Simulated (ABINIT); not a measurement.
# PbS (Galena): a self-consistent loop beyond G0W0, cycle by cycle, part 2 of 2

Wanted: G0W0 and self-consistent gaps of PbS (Galena), with the cost of the cycles.

ABINIT 10.8.3; PBE and many-body steps on it, plane waves. Known limits of the many-body steps: not at the basis limit; model gap, bands may invert with spin-orbit coupling; mesh may overstate the screening; no spin-orbit coupling; coarse k mesh.

So far. Step 5 (evGW0, cycle 1): Against G0W0 in ABINIT (4×4×4 mesh, 150 bands, screening to 163.3 eV, Godby-Needs plasmon pole), the gap moves by +0.068 eV. This first cycle still uses the starting levels; it takes the full correction, at all points of the mesh, and its linearised value is 0.588 eV. Step 6 (evGW0, cycle 2): Against the cycle before, the gap moves by −0.026 eV.

The database entry behind the starting cell differs from later determinations by our own check (about 0.1 % short), so it need not match the best structure at ambient conditions.

### 7. evGW0, cycle 3

Level of this step: evGW0 on PBE, plane waves, norm-conserving pseudopotentials (ABINIT).

File run.abi:

```
acell 3*1.0 Angstrom
rprim 
  0.000000000000 2.965750000000 2.965750000000
  2.965750000000 -0.000000000000 2.965750000000
  2.965750000000 2.965750000000 0.000000000000
ntypat 2
znucl 82 16
natom 2
typat 1 2
xred 
  0.000000000000 0.000000000000 0.000000000000
  0.500000000000 0.500000000000 0.500000000000
pp_dirpath "pseudos"
pseudos "Pb.upf, S.upf"
ecut 32
ngkpt 4 4 4
nshiftk 1
shiftk 0 0 0
kptopt 1
chksymbreak 0
istwfk *1
occopt 1
irdwfk 1
optdriver 4
nband 150
gwcalctyp 10
ecutsigx 32
symsigma 1
nkptgw 8
kptgw 
  0.0000000000 0.0000000000 0.0000000000
  0.2500000000 0.0000000000 0.0000000000
  0.5000000000 0.0000000000 0.0000000000
  0.2500000000 0.2500000000 0.0000000000
  0.5000000000 0.2500000000 0.0000000000
  -0.2500000000 0.2500000000 0.0000000000
  0.5000000000 0.5000000000 0.0000000000
  -0.2500000000 0.5000000000 0.2500000000
bdgw 
  11 21
  11 21
  11 21
  11 21
  11 21
  11 21
  11 21
  11 21
ecuteps 6
irdscr 1
ppmodel 1
irdqps 1
indata_prefix "in"
outdata_prefix "out"
tmpdata_prefix "tmp"
```

Command:

```sh
> OMP_NUM_THREADS=1 mpirun -n 4 abinit run.abi > log
```

Log:

```text
.Version 10.8.3 of ABINIT. v10.8.2 released Aug 2026.

 Symmetries : space group Fm -3 m (#225); Bravais cF (face-center cubic)
[... echo of the input left out ...]
== DATASET  1 ==================================================================
-   mpi_nproc: 4, omp_nthreads: 1 (-1 if OMP is not activated)

--- !DatasetInfo
iteration_state: {dtset: 1, }
dimensions: {natom: 2, nkpt: 8, mband: 150, nsppol: 1, nspinor: 1, nspden: 1, mpw: 3071, }
cutoff_energies: {ecut:  32.0, pawecutdg:  -1.0, }
[...]
.  kptgw no:  3; Maximum DeltaE = (   0.001   0.000) for band index:  8
[...]
.  kptgw no:  7; Maximum DeltaE = (   0.001  -0.000) for band index:  9
.  kptgw no:  8; Maximum DeltaE = (  -0.007   0.000) for band index:  2

== END DATASET(S) ==============================================================
================================================================================

 -outvars: echo values of variables after computation  --------
           etotal      0.0000000000E+00
            nband         150
             nkpt           8
          spgroup         225
 [... the other variables as echoed above ...]

 Calculation completed.
```

It took 3.8 min on 4 MPI ranks of Arm Neoverse V1, shared host; peak memory 1.4 GiB; 15 min of CPU time.

Numbers from this step:

```
quasiparticle gap on the mesh                         : 0.6320 eV
gap of the density functional on the mesh             : 0.3621 eV
k of the valence top                                  : 0.5, 0, 0
k of the conduction bottom                            : 0.5, 0, 0
least direct quasiparticle gap on the computed points : 0.6320 eV
```

Against the cycle before, the gap moves by +0.002 eV.

### 8. Screening, 4×4×4 mesh, 150 bands, screening to 163.3 eV

This step: RPA screening on PBE, plane waves, norm-conserving pseudopotentials.

File run.abi:

```
acell 3*1.0 Angstrom
rprim 
  0.000000000000 2.965750000000 2.965750000000
  2.965750000000 -0.000000000000 2.965750000000
  2.965750000000 2.965750000000 0.000000000000
ntypat 2
znucl 82 16
natom 2
typat 1 2
xred 
  0.000000000000 0.000000000000 0.000000000000
  0.500000000000 0.500000000000 0.500000000000
pp_dirpath "pseudos"
pseudos "Pb.upf, S.upf"
ecut 32
ngkpt 4 4 4
nshiftk 1
shiftk 0 0 0
kptopt 1
chksymbreak 0
istwfk *1
occopt 1
irdwfk 1
optdriver 3
nband 150
ecuteps 6
inclvkb 2
awtr 1
symchi 1
gwcalctyp 10
mbpt_sciss 0.537 eV
nqptdm 1
qptdm 
  0 0 0
indata_prefix "in"
outdata_prefix "out"
tmpdata_prefix "tmp"
```

Log:

```text
.Version 10.8.3 of ABINIT. v10.8.2 released Aug 2026.

 Symmetries : space group Fm -3 m (#225); Bravais cF (face-center cubic)
[... echo of the input left out ...]
== DATASET  1 ==================================================================
-   mpi_nproc: 4, omp_nthreads: 1 (-1 if OMP is not activated)

--- !DatasetInfo
iteration_state: {dtset: 1, }
dimensions: {natom: 2, nkpt: 8, mband: 150, nsppol: 1, nspinor: 1, nspden: 1, mpw: 3071, }
cutoff_energies: {ecut:  32.0, pawecutdg:  -1.0, }
electrons: {nelect:   2.80000000E+01, charge:   0.00000000E+00, occopt:   1.00000000E+00, tsmear:   1.00000000E-02, }

 SCREENING: Calculation of the susceptibility and dielectric matrices

 Based on a program developped by R.W. Godby, V. Olevano, G. Onida, and L. Reining.
 Incorporated in ABINIT by V. Olevano, G.-M. Rignanese, and M. Torrent.
.Using double precision arithmetic ; gwpc =  8

[... cell and pseudopotentials left out ...]
--------------------------------------------------------------------------------

 ==== K-mesh for the wavefunctions ====
 Number of points in the irreducible wedge :     8
[... list of points left out ...]
 Together with 48 symmetry operations and time-reversal symmetry
 yields    64 points in the full Brillouin Zone.

 ==== Q-mesh for the screening function ====
 Number of points in the irreducible wedge :     8
[... list of points left out ...]
 Together with 48 symmetry operations and time-reversal symmetry
 yields    64 points in the full Brillouin Zone.

 setmesh: FFT mesh size selected  =    30x   30x   30
          total number of points  =        27000

 vcoul_init : cutoff-mode = AUXILIARY_FUNCTION
 q-points for optical limit:   1
     1)      0.000010    0.000020    0.000030

 Dielectric matrix will be calculated only for some
 selected q points provided by the user through the input variables
 nqptdm and qptdm

- screening: taking advantage of time-reversal symmetry
- Maximum band index for partially occupied states nbvw = 14
- Remaining bands to be divided among processors   nbcw = 136
- Number of bands treated by each node ~34

 rdqps: reading QP wavefunctions of the previous step
        looking for file in_QPS
 file not found, 1st iteration initialized with KS eigenelements

 screening : performing a first self-consistency
 update of the energies in W by a scissor operator
 applying a scissor operator of [eV] :   0.537

 Number of electrons calculated from density =   28.0000; Expected =   28.0000
 average of density, n =  0.079529
 r_s =    1.4425
 omega_plasma =   27.2032 [eV]

 calculating chi0 at frequencies [eV] :
  1    0.000000E+00    0.000000E+00
  2    0.000000E+00    2.720317E+01

--------------------------------------------------------------------------------
  q-point number  1        q = ( 0.000000, 0.000000, 0.000000) [r.l.u.]
--------------------------------------------------------------------------------
[... chi0 elements left out ...]
 For q-point:  0.000010 0.000020 0.000030
  dielectric constant =  37.5683
  dielectric constant without local fields =  39.8666

  Average fulfillment of the sum rule on Im[epsilon] for q-point    1 :     81.44  [%]
[... wings left out ...]
== END DATASET(S) ==============================================================
================================================================================

 -outvars: echo values of variables after computation  --------
           etotal      0.0000000000E+00
            nband         150
             nkpt           8
          spgroup         225
 [... the other variables as echoed above ...]

 Calculation completed.
```

Wall time 9.8 s (4 MPI ranks); peak memory 1.1 GiB; 39 s of CPU time.

This step gave:

| Item | Value |
| --- | --- |
| ε∞ with local fields, on this mesh, along the program's q direction | 37.57 |
| the same without local fields | 39.87 |
| plasma frequency | 27.20 eV |
| plane waves in the screening matrix | 259 |

This screening uses the functional's bands under a rigid shift, the mean opening of the cycle before.

### 9. Screening, 4×4×4 mesh, 150 bands, screening to 163.3 eV

This step: RPA screening on PBE from quasiparticle energies, plane waves, norm-conserving pseudopotentials.

Edit run.abi of step 8 so:

```diff
@@ -29,7 +29,13 @@
 symchi 1
+irdqps 1
 gwcalctyp 10
-mbpt_sciss 0.537 eV
-nqptdm 1
+nqptdm 7
 qptdm 
-  0 0 0
+  0.2500000000 0.0000000000 0.0000000000
+  0.5000000000 0.0000000000 0.0000000000
+  0.2500000000 0.2500000000 0.0000000000
+  0.5000000000 0.2500000000 0.0000000000
+  -0.2500000000 0.2500000000 0.0000000000
+  0.5000000000 0.5000000000 0.0000000000
+  -0.2500000000 0.5000000000 0.2500000000
 indata_prefix "in"
```

File mrgscr.stdin:

```
2
merged
q0_SCR
out_SCR
1
```

Command:

```sh
> OMP_NUM_THREADS=1 mpirun -n 4 abinit run.abi > log; mrgscr < mrgscr.stdin
```

Log:

```text
.Version 10.8.3 of ABINIT. v10.8.2 released Aug 2026.

 Symmetries : space group Fm -3 m (#225); Bravais cF (face-center cubic)
[... echo of the input left out ...]
== DATASET  1 ==================================================================
-   mpi_nproc: 4, omp_nthreads: 1 (-1 if OMP is not activated)

--- !DatasetInfo
iteration_state: {dtset: 1, }
dimensions: {natom: 2, nkpt: 8, mband: 150, nsppol: 1, nspinor: 1, nspden: 1, mpw: 3071, }
cutoff_energies: {ecut:  32.0, pawecutdg:  -1.0, }
[...]
q-point number  1        q = ( 0.250000, 0.000000, 0.000000) [r.l.u.]
--------------------------------------------------------------------------------
[... chi0 elements left out ...]
  Average fulfillment of the sum rule on Im[epsilon] for q-point    2 :     92.98  [%]

--------------------------------------------------------------------------------
  q-point number  2        q = ( 0.500000, 0.000000, 0.000000) [r.l.u.]
--------------------------------------------------------------------------------
[... chi0 elements left out ...]
  Average fulfillment of the sum rule on Im[epsilon] for q-point    3 :     87.92  [%]

 [... 5 further q-points ...]
```

Elapsed: 48 s, on 4 MPI ranks; peak memory 1 GiB.

Numbers from this step:

```
plasma frequency                    : 27.20 eV
plane waves in the screening matrix : 259
```

This screening reads the quasiparticle levels of the cycle before.

### 10. evGW, cycle 1

This step: evGW on PBE, plane waves, norm-conserving pseudopotentials.

Edit run.abi of step 9 so:

```diff
@@ -23,12 +23,10 @@
 irdwfk 1
-optdriver 3
+optdriver 4
 nband 150
-ecuteps 6
-inclvkb 2
-awtr 1
-symchi 1
-irdqps 1
 gwcalctyp 10
-nqptdm 7
-qptdm 
+ecutsigx 32
+symsigma 1
+nkptgw 8
+kptgw 
+  0.0000000000 0.0000000000 0.0000000000
   0.2500000000 0.0000000000 0.0000000000
@@ -40,2 +38,15 @@
   -0.2500000000 0.5000000000 0.2500000000
+bdgw 
+  11 21
+  11 21
+  11 21
+  11 21
+  11 21
+  11 21
+  11 21
+  11 21
+ecuteps 6
+irdscr 1
+ppmodel 1
+irdqps 1
 indata_prefix "in"
```

Command:

```sh
> OMP_NUM_THREADS=1 mpirun -n 4 abinit run.abi > log
```

Log:

```text
.Version 10.8.3 of ABINIT. v10.8.2 released Aug 2026.

 Symmetries : space group Fm -3 m (#225); Bravais cF (face-center cubic)
[... echo of the input left out ...]
== DATASET  1 ==================================================================
-   mpi_nproc: 4, omp_nthreads: 1 (-1 if OMP is not activated)

--- !DatasetInfo
iteration_state: {dtset: 1, }
dimensions: {natom: 2, nkpt: 8, mband: 150, nsppol: 1, nspinor: 1, nspden: 1, mpw: 3071, }
cutoff_energies: {ecut:  32.0, pawecutdg:  -1.0, }
[...]
.  kptgw no:  3; Maximum DeltaE = (  -0.043   0.000) for band index:  1
[...]
.  kptgw no:  7; Maximum DeltaE = (   0.081  -0.000) for band index:  9
.  kptgw no:  8; Maximum DeltaE = (  -0.089   0.000) for band index: 11

== END DATASET(S) ==============================================================
================================================================================

 -outvars: echo values of variables after computation  --------
           etotal      0.0000000000E+00
            nband         150
             nkpt           8
          spgroup         225
 [... the other variables as echoed above ...]

 Calculation completed.
```

Run time: 3.9 min. Hardware: 4 MPI ranks; peak memory 1.4 GiB; 15 min of CPU time.

Numbers from this step:

| Item | Value |
| --- | --- |
| quasiparticle gap on the mesh | 0.7170 eV |
| gap of the density functional on the mesh | 0.3621 eV |
| k of the valence top | 0.5, 0, 0 |
| k of the conduction bottom | 0.5, 0, 0 |
| least direct quasiparticle gap on the computed points | 0.7170 eV |

Against G0W0 in ABINIT (4×4×4 mesh, 150 bands, screening to 163.3 eV, Godby-Needs plasmon pole), the gap moves by +0.129 eV.

### 11. Screening, 4×4×4 mesh, 150 bands, screening to 163.3 eV

This step: RPA screening on PBE, plane waves, norm-conserving pseudopotentials.

File run.abi:

```
acell 3*1.0 Angstrom
rprim 
  0.000000000000 2.965750000000 2.965750000000
  2.965750000000 -0.000000000000 2.965750000000
  2.965750000000 2.965750000000 0.000000000000
ntypat 2
znucl 82 16
natom 2
typat 1 2
xred 
  0.000000000000 0.000000000000 0.000000000000
  0.500000000000 0.500000000000 0.500000000000
pp_dirpath "pseudos"
pseudos "Pb.upf, S.upf"
ecut 32
ngkpt 4 4 4
nshiftk 1
shiftk 0 0 0
kptopt 1
chksymbreak 0
istwfk *1
occopt 1
irdwfk 1
optdriver 3
nband 150
ecuteps 6
inclvkb 2
awtr 1
symchi 1
gwcalctyp 10
mbpt_sciss 0.644 eV
nqptdm 1
qptdm 
  0 0 0
indata_prefix "in"
outdata_prefix "out"
tmpdata_prefix "tmp"
```

Log:

```text
.Version 10.8.3 of ABINIT. v10.8.2 released Aug 2026.

 Symmetries : space group Fm -3 m (#225); Bravais cF (face-center cubic)
[... echo of the input left out ...]
== DATASET  1 ==================================================================
-   mpi_nproc: 4, omp_nthreads: 1 (-1 if OMP is not activated)

--- !DatasetInfo
iteration_state: {dtset: 1, }
dimensions: {natom: 2, nkpt: 8, mband: 150, nsppol: 1, nspinor: 1, nspden: 1, mpw: 3071, }
cutoff_energies: {ecut:  32.0, pawecutdg:  -1.0, }
[...]
[... chi0 elements left out ...]
 For q-point:  0.000010 0.000020 0.000030
  dielectric constant =  34.8098
  dielectric constant without local fields =  36.8847

  Average fulfillment of the sum rule on Im[epsilon] for q-point    1 :     81.64  [%]
[... wings left out ...]
== END DATASET(S) ==============================================================
================================================================================

 -outvars: echo values of variables after computation  --------
           etotal      0.0000000000E+00
            nband         150
             nkpt           8
          spgroup         225
 [... the other variables as echoed above ...]

 Calculation completed.
```

The job ended after 9.8 s (4 MPI ranks; peak memory 1.1 GiB).

This step gave:

```
ε∞ with local fields, on this mesh, along the program's q direction : 34.81
the same without local fields                                       : 36.88
plasma frequency                                                    : 27.20 eV
plane waves in the screening matrix                                 : 259
```

This screening uses the functional's bands under a rigid shift, the mean opening of the cycle before.

### 12. Screening, 4×4×4 mesh, 150 bands, screening to 163.3 eV

This step: RPA screening on PBE from quasiparticle energies, plane waves, norm-conserving pseudopotentials.

Edit run.abi of step 11 so:

```diff
@@ -29,7 +29,13 @@
 symchi 1
+irdqps 1
 gwcalctyp 10
-mbpt_sciss 0.644 eV
-nqptdm 1
+nqptdm 7
 qptdm 
-  0 0 0
+  0.2500000000 0.0000000000 0.0000000000
+  0.5000000000 0.0000000000 0.0000000000
+  0.2500000000 0.2500000000 0.0000000000
+  0.5000000000 0.2500000000 0.0000000000
+  -0.2500000000 0.2500000000 0.0000000000
+  0.5000000000 0.5000000000 0.0000000000
+  -0.2500000000 0.5000000000 0.2500000000
 indata_prefix "in"
```

mrgscr.stdin is that of step 9.

Command:

```sh
> OMP_NUM_THREADS=1 mpirun -n 4 abinit run.abi > log; mrgscr < mrgscr.stdin
```

Log:

```text
.Version 10.8.3 of ABINIT. v10.8.2 released Aug 2026.

 Symmetries : space group Fm -3 m (#225); Bravais cF (face-center cubic)
[... echo of the input left out ...]
== DATASET  1 ==================================================================
-   mpi_nproc: 4, omp_nthreads: 1 (-1 if OMP is not activated)

--- !DatasetInfo
iteration_state: {dtset: 1, }
dimensions: {natom: 2, nkpt: 8, mband: 150, nsppol: 1, nspinor: 1, nspden: 1, mpw: 3071, }
cutoff_energies: {ecut:  32.0, pawecutdg:  -1.0, }
[...]
q-point number  1        q = ( 0.250000, 0.000000, 0.000000) [r.l.u.]
--------------------------------------------------------------------------------
[... chi0 elements left out ...]
  Average fulfillment of the sum rule on Im[epsilon] for q-point    2 :     93.42  [%]

--------------------------------------------------------------------------------
  q-point number  2        q = ( 0.500000, 0.000000, 0.000000) [r.l.u.]
--------------------------------------------------------------------------------
[... chi0 elements left out ...]
  Average fulfillment of the sum rule on Im[epsilon] for q-point    3 :     88.16  [%]

 [... 5 further q-points ...]
```

Wall time 48 s (4 MPI ranks); peak memory 1 GiB.

Numbers from this step:

* plasma frequency: 27.20 eV
* plane waves in the screening matrix: 259

This screening reads the quasiparticle levels of the cycle before.

### 13. evGW, cycle 2

This step: evGW on PBE, plane waves, norm-conserving pseudopotentials.

Edit run.abi of step 12 so:

```diff
@@ -23,12 +23,10 @@
 irdwfk 1
-optdriver 3
+optdriver 4
 nband 150
-ecuteps 6
-inclvkb 2
-awtr 1
-symchi 1
-irdqps 1
 gwcalctyp 10
-nqptdm 7
-qptdm 
+ecutsigx 32
+symsigma 1
+nkptgw 8
+kptgw 
+  0.0000000000 0.0000000000 0.0000000000
   0.2500000000 0.0000000000 0.0000000000
@@ -40,2 +38,15 @@
   -0.2500000000 0.5000000000 0.2500000000
+bdgw 
+  11 21
+  11 21
+  11 21
+  11 21
+  11 21
+  11 21
+  11 21
+  11 21
+ecuteps 6
+irdscr 1
+ppmodel 1
+irdqps 1
 indata_prefix "in"
```

Command:

```sh
> OMP_NUM_THREADS=1 mpirun -n 4 abinit run.abi > log
```

Log:

```text
.Version 10.8.3 of ABINIT. v10.8.2 released Aug 2026.

 Symmetries : space group Fm -3 m (#225); Bravais cF (face-center cubic)
[... echo of the input left out ...]
== DATASET  1 ==================================================================
-   mpi_nproc: 4, omp_nthreads: 1 (-1 if OMP is not activated)

--- !DatasetInfo
iteration_state: {dtset: 1, }
dimensions: {natom: 2, nkpt: 8, mband: 150, nsppol: 1, nspinor: 1, nspden: 1, mpw: 3071, }
cutoff_energies: {ecut:  32.0, pawecutdg:  -1.0, }
[...]
.  kptgw no:  3; Maximum DeltaE = (  -0.006  -0.000) for band index: 11
[...]
.  kptgw no:  7; Maximum DeltaE = (   0.003   0.000) for band index:  5
.  kptgw no:  8; Maximum DeltaE = (  -0.004  -0.002) for band index:  1

== END DATASET(S) ==============================================================
================================================================================

 -outvars: echo values of variables after computation  --------
           etotal      0.0000000000E+00
            nband         150
             nkpt           8
          spgroup         225
 [... the other variables as echoed above ...]

 Calculation completed.
```

The job ended after 3.8 min (4 MPI ranks; peak memory 1.4 GiB; 15 min of CPU time).

Numbers from this step:

```
quasiparticle gap on the mesh                         : 0.7220 eV
gap of the density functional on the mesh             : 0.3621 eV
k of the valence top                                  : 0.5, 0, 0
k of the conduction bottom                            : 0.5, 0, 0
least direct quasiparticle gap on the computed points : 0.7220 eV
```

Against the cycle before, the gap moves by +0.005 eV.

### 14. The runs together

Times are wall times on 4 MPI ranks of Arm Neoverse V1, shared host, good to a factor of about two. A run's time includes the screening step that it read.

```tsv
run	mesh	bands	screening cutoff (eV)	DFT gap (eV)	gap on the mesh (eV)	direct (eV)	ε∞ used	time
G0W0	4×4×4	150	163.3	0.362	0.588	0.588	71.22	74 s
evGW0, cycle 1	4×4×4	150	163.3	0.362	0.656	0.656	71.22	4.8 min
evGW0, cycle 2	4×4×4	150	163.3	0.362	0.630	0.630	71.22	4.8 min
evGW0, cycle 3	4×4×4	150	163.3	0.362	0.632	0.632	71.22	4.8 min
evGW, cycle 1	4×4×4	150	163.3	0.362	0.717	0.717	37.57	4.8 min
evGW, cycle 2	4×4×4	150	163.3	0.362	0.722	0.722	34.81	4.8 min
```

### 15. Outcome

| Property | Result |
| --- | --- |
| G0W0 | 0.588 eV |
| evGW0, cycle 1 | 0.656 eV |
| evGW0, cycle 2 | 0.630 eV |
| evGW0, cycle 3 | 0.632 eV |
| evGW, cycle 1 | 0.717 eV |
| evGW, cycle 2 | 0.722 eV |
| known limits | not at the basis limit; model gap, bands may invert with spin-orbit coupling; mesh may overstate the screening; no spin-orbit coupling; coarse k mesh |

Only the bands that the input lists are updated; the others, empty or deep, keep the functional's energies or take a rigid shift. The evGW loop starts from the last levels of evGW0, so its cycles and time come on top of those. evGW0 ends at 0.63 eV, +0.04 eV from G0W0, after 3 cycles that took 12 min beside the first screening; the last moved the gap by 0.002 eV. evGW ends at 0.72 eV, +0.13 eV from G0W0, after 2 cycles that took 9.6 min beside the first screening; the last moved the gap by 0.005 eV. The first cycle of evGW0 takes the full correction, without the factor Z, so it overshoots the one-shot value. Bands and cutoff are finite, so the gap is not at the basis limit. The miss can reach some tenths of an eV and take either sign; the mesh is an error of its own. The 4×4×4 mesh is coarse for this cell, which bears on the long-range parts of exchange and screening. Where an edge is built on 6p states of lead, bismuth or thallium, scalar-relativistic gaps usually stand too wide, by a few tenths to over one eV. With atoms this heavy and so narrow a gap, spin-orbit coupling can invert the bands. These scalar-relativistic gaps are then model values, not to be set against experiment, and a spin-orbit change taken from DFT can't simply be added. The RPA ε∞ on this mesh reaches over 25; with a narrow direct gap a coarse mesh can overstate it, and the correction is then too small. In the updated screening the q = 0 part is built from Kohn-Sham bands under a rigid shift, the other q from the quasiparticle levels.

[Paths, hosts, dates, memory and timing lines, banners, echoed tables and standing remarks are left out of the program output.]

[Logs are printed without paths, hosts, clocks, repeated set-up lines and the standing remarks that a program may print on its own settings, such as how far it seeks lower states.]

[Runs of the session that timed out or met a known fault of the program may be left out.]

[Hosts, paths, dates, database ids (printed as entryN), source tags and the programs' standing remarks are cut or masked in the printed files.]

[G0W0 gaps are taken among the corrected bands and points alone; a level outside them can change the order at an edge.]

[Where the unnamed code stands beside ABINIT at settings called matched, ABINIT's density can come from a denser mesh and the files from another edition; pairs whose starting gaps differed by over 0.03 eV were left out, so agreement reads better than it is.]
